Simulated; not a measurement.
# Lattice dynamics of W (Im-3m, 1 atom in the cell)

Task: relax W (Im-3m, 1 atom in the cell), then find its harmonic phonons.

Calculated with an electronic-structure code; DFT PBEsol, scalar-relativistic, plane waves, PAW.

Most raw output is cut from this account.

**1. Set-up**

The structure is cubic, space group Im-3m (No. 229). Conventional cell: a = 3.165 Å, b = 3.165 Å, c = 3.165 Å, α = 90.00°, β = 90.00°, γ = 90.00°. W has 8 W at 2.74 Å nearest.

As a file:

```cif
data_structure
_symmetry_space_group_name_H-M 'P 1'
_symmetry_Int_Tables_number 1
_cell_length_a 2.7407
_cell_length_b 2.7407
_cell_length_c 2.7407
_cell_angle_alpha 109.471
_cell_angle_beta 109.471
_cell_angle_gamma 109.471
_cell_volume 15.85
loop_
_atom_site_label
_atom_site_type_symbol
_atom_site_fract_x
_atom_site_fract_y
_atom_site_fract_z
_atom_site_occupancy
W1 W 0.00000 0.00000 0.00000 1
```

**2. Relaxation**

The cell and atoms are relaxed, since residual forces and stress would shift the frequencies.

File input.yaml:

```yaml
crystal:
  lattice:
    - [-1.582345, 1.582345, 1.582345]
    - [1.582345, -1.582345, 1.582345]
    - [1.582345, 1.582345, -1.582345]
  atoms:
    - { symbol: W, position: [0.0, 0.0, 0.0] }
kpoints:
  mp_grid: { grid: [22, 22, 22] }
hamiltonian:
  xc: pbesol
scf:
  occupations: { method: gaussian, width: 0.1 }
output:
  forces: true
  stress: true
  eigenvalues: true
  write_density: true
  write_potential: true
  elf: true
  volumetric_format: npy
relax:
  adjacent_minimum: "off"
  f_tol: 0.005
  max_steps: 80
  cell: { stress_tol: 0.05 }
```

Run with:

```bash
> dft run input.yaml --threads 4 --pin off --max-ram 7168MiB --backend cpu --events-out ev --progress --plain --runs-dir out
```

Elapsed: 3 s, on 4 threads of AMD EPYC 9R14 (Zen 4), shared host; peak memory 0.43 GiB; 10 s of CPU time.

The steps of the relaxation:

```
step  energy less that of the first step (eV)  largest force component (eV/Å)  pressure (GPa)  volume (Å³)
   1                                   0.0000                          0.0000           -3.02        15.85
   2                                   0.0094                          0.0000            8.91        15.29
   3                                  -0.0015                          0.0000           -0.12        15.70
   4                                  -0.0015                          0.0000            0.00        15.70
  5*                                  -0.0014                          0.0000            0.00        15.70
```

Relaxation steps marked * repeat the geometry before them on a plane-wave basis chosen anew for their cell, so energy and pressure can jump there. Relaxation step 2 was tried and not accepted.

```
conventional cell, symmetrised  before  after  change
                         a (Å)   3.165  3.155  -0.3 %
                         b (Å)   3.165  3.155  -0.3 %
                         c (Å)   3.165  3.155  -0.3 %
              volume (Å³/atom)   15.85  15.70  -1.0 %
```

The relaxed structure:

```xyz
1
Lattice="-1.5773 1.5773 1.5773 1.5773 -1.5773 1.5773 1.5773 1.5773 -1.5773" Properties=species:S:1:pos:R:3 pbc="T T T"
W     0.0000    0.0000    0.0000
```

This step gave:

```
pressure          : 0.001874 GPa
volume per atom   : 15.70 Å³
gap on the k-mesh : 0 eV
```

ELF in the ac plane of the conventional cell at fractional y = 0.000, with atoms of W within 0.2 Å of it. It is the smooth field of the valence electrons, not physical close to the nuclei.

Values, 14 rows by 14 columns, each cell a mean:
```
0.26 0.45 0.64 0.52 0.26 0.20 0.31 0.38 0.28 0.19 0.32 0.59 0.63 0.41
0.57 0.63 0.65 0.46 0.25 0.25 0.37 0.43 0.34 0.22 0.29 0.53 0.68 0.63
0.60 0.58 0.49 0.34 0.27 0.34 0.44 0.49 0.42 0.31 0.26 0.37 0.53 0.59
0.33 0.32 0.29 0.28 0.33 0.42 0.47 0.50 0.47 0.39 0.30 0.26 0.29 0.32
0.17 0.20 0.25 0.33 0.41 0.46 0.46 0.47 0.46 0.45 0.39 0.31 0.22 0.19
0.26 0.29 0.37 0.44 0.47 0.45 0.42 0.41 0.43 0.46 0.47 0.42 0.34 0.28
0.37 0.39 0.45 0.49 0.49 0.45 0.40 0.39 0.41 0.47 0.50 0.49 0.43 0.38
0.29 0.33 0.40 0.46 0.48 0.45 0.41 0.40 0.42 0.46 0.47 0.44 0.37 0.31
0.18 0.21 0.28 0.37 0.44 0.46 0.45 0.45 0.45 0.46 0.42 0.34 0.25 0.20
0.26 0.26 0.25 0.27 0.35 0.44 0.48 0.49 0.47 0.41 0.33 0.27 0.25 0.26
0.54 0.51 0.42 0.30 0.27 0.37 0.46 0.49 0.44 0.33 0.28 0.34 0.46 0.52
0.63 0.66 0.62 0.42 0.25 0.28 0.40 0.45 0.37 0.25 0.29 0.49 0.65 0.64
0.35 0.53 0.66 0.51 0.26 0.21 0.33 0.39 0.29 0.20 0.32 0.58 0.63 0.45
0.09 0.35 0.63 0.54 0.26 0.18 0.29 0.37 0.26 0.17 0.33 0.60 0.57 0.26
```
Columns run along a (3.2 Å), rows up along c (3.2 Å), edges of the conventional cell, whose origin can differ from the input's. Atoms in or near the plane, at fractional coordinates: W at (0.00, 0.00).

Electrostatic potential energy in the ac plane of the conventional cell at fractional y = 0.000, with atoms of W within 0.2 Å of it. With pseudopotentials it is smooth inside the atoms' cores, unlike the true potential.

Values in eV, 14 rows by 14 columns, each cell a mean:
```
-48 -46 -35 -17   3  17  21  23  21  13  -2 -23 -40 -46
-42 -38 -26  -9   8  18  22  23  21  16   4 -14 -31 -40
-25 -21 -10   4  15  21  23  23  23  19  12   0 -14 -23
 -4  -1   7  14  19  22  23  24  23  21  18  12   4  -2
 12  14  17  20  22  23  23  23  23  23  21  19  16  13
 20  21  22  23  23  23  23  23  23  23  23  23  21  21
 23  23  23  24  24  23  23  23  23  23  24  23  23  23
 21  22  22  23  23  23  23  23  23  23  23  23  22  21
 16  17  19  21  22  23  23  23  23  23  22  21  18  17
  1   4  11  16  20  22  23  24  23  22  19  15   8   3
-20 -15  -5   8  16  21  23  24  23  20  14   4  -9 -17
-38 -33 -21  -5  11  19  22  23  22  17   7 -10 -26 -35
-48 -44 -33 -15   4  17  22  23  21  14  -1 -21 -38 -46
-48 -48 -38 -20   1  16  21  23  20  12  -4 -25 -42 -48
```
Columns run along a (3.2 Å; values clipped at the 3rd and 97th percentile), rows up along c (3.2 Å), edges of the conventional cell, whose origin can differ from the input's. Atoms in or near the plane, at fractional coordinates: W at (0.00, 0.00).

Valence density in the ac plane of the conventional cell at fractional y = 0.000, with atoms of W within 0.2 Å of it. It is the smooth field of the valence electrons, not physical close to the nuclei.

Ten even steps from '_' (0.3 e/Å³) to '@' (5.2 e/Å³), each cell a mean:
```
%%@@%%--..__________..++@@@@
@@%%**::____________..--##@@
++==::..______________..--++
....____________________....
____________________________
____________________________
____________________________
____________________________
____________________________
....______________________..
==--::________________..::--
%%##++::______________::**%%
@@@@##--..__________..==%%@@
##@@%%==..__________..++@@%%
```
Columns run along a (3.2 Å), rows up along c (3.2 Å), edges of the conventional cell, whose origin can differ from the input's. Atoms in or near the plane, at fractional coordinates: W at (0.00, 0.00).

In this step the volume went from 15.85 to 15.70 Å³/atom.

**3. Relaxing to small forces for the phonons**

Phonons need a cell at rest on their own settings, so the relaxation is repeated with tight tolerances on forces and stress on the k mesh and occupations of the first response run.

File input.yaml:

```yaml
crystal:
  lattice:
    - [-1.5773068748, 1.5773068748, 1.5773068748]
    - [1.5773068748, -1.5773068748, 1.5773068748]
    - [1.5773068748, 1.5773068748, -1.5773068748]
  atoms:
    - { symbol: W, position: [0.0, 0.0, 0.0] }
kpoints:
  mp_grid: { grid: [24, 24, 24] }
hamiltonian:
  xc: pbesol
scf:
  occupations: { method: methfessel_paxton, width: 0.2 }
output:
  forces: true
  stress: true
  eigenvalues: true
relax:
  adjacent_minimum: "off"
  f_tol: 0.001
  max_steps: 60
  cell: { stress_tol: 0.01 }
```

It took 3.1 s on 4 threads; peak memory 0.43 GiB; 10 s of CPU time.

Little changed from the start: no atom moved by 0.005 Å and no cell edge by 0.1 %.

This step gave:

- pressure: -3.43e-5 GPa
- volume per atom: 15.69 Å³

The forces vanish by symmetry and the pressure is 0.000 GPa, within the tolerances set. The cell now holds 15.69 Å³/atom.

**4. Response at finite wavevector**

Stability and thermal properties need the whole zone. Linear response on a 4×4×4 q mesh gives force constants as far as a supercell of that size would.

File input.yaml:

```yaml
crystal:
  lattice:
    - [-1.5770620983, 1.5770620983, 1.5770620983]
    - [1.5770620983, -1.5770620983, 1.5770620983]
    - [1.5770620983, 1.5770620983, -1.5770620983]
  atoms:
    - { symbol: W, position: [0.0, 0.0, 0.0] }
kpoints:
  mp_grid: { grid: [24, 24, 24] }
hamiltonian:
  xc: pbesol
scf:
  occupations: { method: methfessel_paxton, width: 0.2 }
output:
  eigenvalues: true
phonons:
  method: dfpt
  qmesh: [4, 4, 4]
  temperatures: { t_max: 1000, t_step: 50 }
  qpath:
    path:
      - [[0.0, 0.0, 0.0], [0.5, -0.5, 0.5], [0.0, 0.0, 0.5], [0.0, 0.0, 0.0], [0.25, 0.25, 0.25], [0.5, -0.5, 0.5]]
      - [[0.25, 0.25, 0.25], [0.0, 0.0, 0.5]]
    npoints: 10
```

It took 2.9 min on 4 threads; peak memory 4 GiB; 10 min of CPU time.

Numbers from this step:

* sum-rule residual before enforcement: 1.99e-5 eV/Å²
* lowest frequency on the path: 0 cm⁻¹
* highest frequency on the path or at a solved wavevector: 223.1 cm⁻¹
* mean frequency: 161.7 cm⁻¹
* Debye temperature (second moment): 308 K
* logarithmic mean frequency: 156.8 cm⁻¹
* lowest mode on the q mesh (acoustic modes at Γ apart): 100.8 cm⁻¹
* zero-point energy per atom: 30.06 meV
* heat capacity at 300 K: 23.68 J/(mol atoms K)
* vibrational entropy at 300 K: 32.70 J/(mol atoms K)

Frequencies (cm⁻¹) solved at each irreducible wavevector; negative means imaginary. Frequencies by wavevector, by row:

```
q in reciprocal lattice units  star  mode 1  mode 2  mode 3
                        0 0 0     1       0       0       0
                     0 0 0.25    12   100.8   102.4   165.1
                     0 0 -0.5     6   137.7   148.5   223.1
                  0 0.25 0.25    24     150   169.1   200.1
               0.25 0.25 0.25     2   182.9   182.9   182.9
              0.25 0.25 -0.25     6   134.3   134.3   200.3
               0.25 -0.5 -0.5    12     155   179.6   207.6
               -0.5 -0.5 -0.5     1   187.4   187.4   187.4
```

Interpolated from a 4×4×4 q mesh. Phonon branches along the path, in cm⁻¹:

```
    point  branch 1  branch 2  branch 3
        Γ         0         0         0
  halfway       134       134       200
        H       187       187       187
  halfway       155       180       208
        N       138       148       223
  halfway       101       102       165
        Γ         0         0         0
  halfway       132       132       173
        P       183       183       183
  halfway       163       192       192
        H       187       187       187
jump to P       183       183       183
  halfway       164       167       205
        N       138       148       223
```

Tetrahedra on a 28×28×28 mesh, mean over bins of 2 cm-1. Interpolated from a 4×4×4 q mesh. Phonon density of states against wavenumber; read off at these points:

wavenumber (cm⁻¹), phonon density of states (1/cm⁻¹/cell) and a bar:
```
      1.0     0.0000 
      7.0     0.0000 
     13.0     0.0001 
     19.0     0.0001 
     25.0     0.0003 
     31.0     0.0004 
     37.0     0.0006 
     43.0     0.0008 #
     49.0     0.0011 #
     55.0     0.0014 #
     61.0     0.0018 #
     67.0     0.0022 ##
     73.0     0.0027 ##
     79.0     0.0032 ##
     85.0     0.0038 ###
     91.0     0.0046 ###
     97.0     0.0054 ####
    103.0     0.0065 #####
    109.0     0.0078 ######
    115.0     0.0095 #######
    121.0     0.0116 #########
    127.0     0.0147 ###########
    133.0     0.0196 ###############
    139.0     0.0307 #######################
    145.0     0.0338 #########################
    151.0     0.0390 #############################
    157.0     0.0400 ##############################
    159.0     0.0404 ##############################
    163.0     0.0346 ##########################
    169.0     0.0298 ######################
    175.0     0.0268 ####################
    181.0     0.0237 ##################
    187.0     0.0140 ##########
    193.0     0.0196 ###############
    199.0     0.0274 ####################
    205.0     0.0329 ########################
    211.0     0.0378 ############################
    217.0     0.0121 #########
    223.0     0.0011 #
```

Second derivatives of the energy by pair, one row for each kind of neighbour of each atom listed. Each entry sums the pair over the periodic images of the supercell that the q mesh stands for, and in a polar crystal it holds the long-range dipole part too. Force constants by pair, by row:

```
atom  neighbour  distance (Å)  third of the trace (eV/Å²)  along the pair's line (eV/Å²)
  W1     itself             0                       18.53                              –
  W1          W         2.732                      -1.459                         -3.549
  W1          W         3.154                     -0.9308                         -3.086
  W1          W         4.461                     -0.0983                        -0.2356
  W1          W         5.231                     -0.0082                         0.0762
  W1          W         5.463                     -0.0283                        -0.4274
  W1          W         6.308                     -0.0353                        -0.3907
  W1          W         7.053                       0.053                         0.0619
```

Harmonic thermodynamic functions per atom, from the density of states. Interpolated from a 4×4×4 q mesh. Thermodynamic functions, by row:

```
T (K)  F_vib (meV/atom)  S (J/mol-atom/K)  C_V (J/mol-atom/K)
    0             30.06                 0                   0
   50             29.81             2.057               5.955
  100             26.83             9.742               16.15
  200              9.22             23.36               22.22
  300            -20.11              32.7               23.68
  400            -57.74              39.6               24.22
  500            -101.7             45.04               24.48
  600            -150.8             49.51               24.62
  700            -204.1             53.31                24.7
  800            -261.1             56.62               24.76
  900            -321.3             59.54                24.8
 1000            -384.4             62.15               24.82
```

Harmonic mean-square displacement, third of the trace. Interpolated from a 4×4×4 q mesh. Mean square displacements, by row:

```
T (K)  W1 U_eq (Å²)
    0       6.10e-4
  100       8.60e-4
  300       0.00204
  600       0.00398
```

Symmetry leaves 8 wavevectors to solve. The lowest mode among them, the acoustic zeros apart, lies at q = (0, 0, 0.25) and is real, 101 cm⁻¹.

**5. Summary of results**

```yaml
space_group_after_relaxation_within_0p01_a: Im-3m
volume_per_atom: 15.7 Å³
electronic_character: no gap on this mesh
lowest_mode_on_the_q_mesh_acoustic_modes_at_gamma_apart: 101 cm⁻¹
highest_frequency_on_the_path_or_at_a_solved_wavevector: 223 cm⁻¹
zero_point_energy_per_atom: 30.1 meV
heat_capacity_at_300_k: 23.7 J/(mol atoms K)
vibrational_entropy_at_300_k: 32.7 J/(mol atoms K)
debye_temperature_second_moment: 308 K
imaginary_modes_on_the_4x4x4_q_mesh: none
```

**Reading.** The structure is a minimum as far as tested: no mode is imaginary at the 8 irreducible wavevectors of the 4×4×4 mesh, and the softest away from the acoustic zeros lies at 101 cm⁻¹. With no gap, or one that is small against the smearing, the frequencies hang on the k mesh and the smearing, most of all near Kohn anomalies. Spin-orbit coupling is left out, which can matter for the heavy elements here. A phonon run warned that its eigensolver left some bands unconverged in a pass. These are harmonic frequencies at zero temperature: anharmonic shifts, linewidths and thermal expansion are left out.

[Logs are printed without paths, hosts, clocks, repeated set-up lines and the standing remarks that a program may print on its own settings, such as how far it seeks lower states.]

[Hosts, paths, dates, database ids (printed as entryN), source tags and the programs' standing remarks are cut or masked in the printed files.]
